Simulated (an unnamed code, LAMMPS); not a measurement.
## Amorphous Si (81 atoms): a reference run and its variants

Density of this cell: 2.29 g/cm³. The cell holds 81 atoms: 81 Si. Its edges and angles: a = 11.822 Å, b = 11.822 Å, c = 11.822 Å, α = 90.0°, β = 90.0°, γ = 90.0°. 81 atoms (81 Si) placed at random at 2.29 g/cm³, melted at 2500 K for 10 ps at fixed volume with the modified Tersoff potential (Kumagai, Izumi, Hara and Sakai, Comput. Mater. Sci. 39, 457 (2007)). Quenched from 2500 K to 700 K at 5 K/ps and fixed volume, annealed at 800 K for 50 ps, held 5 ps.

Geometry: as built.

Reference run: Kohn-Sham DFT, PBE, PAW (set soft_2), plane waves (unnamed code), cutoff 420 eV, Γ point, fermi-dirac smearing of 0.025 eV.

```
r.m.s. force component                           : 0.7322 eV/Å
pressure                                         : 0.3217 GPa
spacing of highest filled and lowest empty level : 0.1399 eV
SCF cycles                                       : 9
time                                             : 75 s on 4 threads of Arm Neoverse N1, shared host
```

Variants, in no order:
A. functional LDA
B. k-mesh 2×2×2
C. own harder PAW set (460 eV)
D. cutoff 500 eV

Q: Order the variants from the smallest to the largest r.m.s. change of the forces.

D, C, A, B.

```
                       variant  Δ force, r.m.s. (meV/Å)  share of r.m.s. force (%)
              D. cutoff 500 eV                     0.06                     0.0083
C. own harder PAW set (460 eV)                     1.16                      0.159
             A. functional LDA                     40.4                       5.51
               B. k-mesh 2×2×2                      117                       15.9
```

[Logs are printed without paths, hosts, clocks, repeated set-up lines and the standing remarks that a program may print on its own settings, such as how far it seeks lower states.]

[Hosts, paths, dates, database ids (printed as entryN), source tags and the programs' standing remarks are cut or masked in the printed files.]
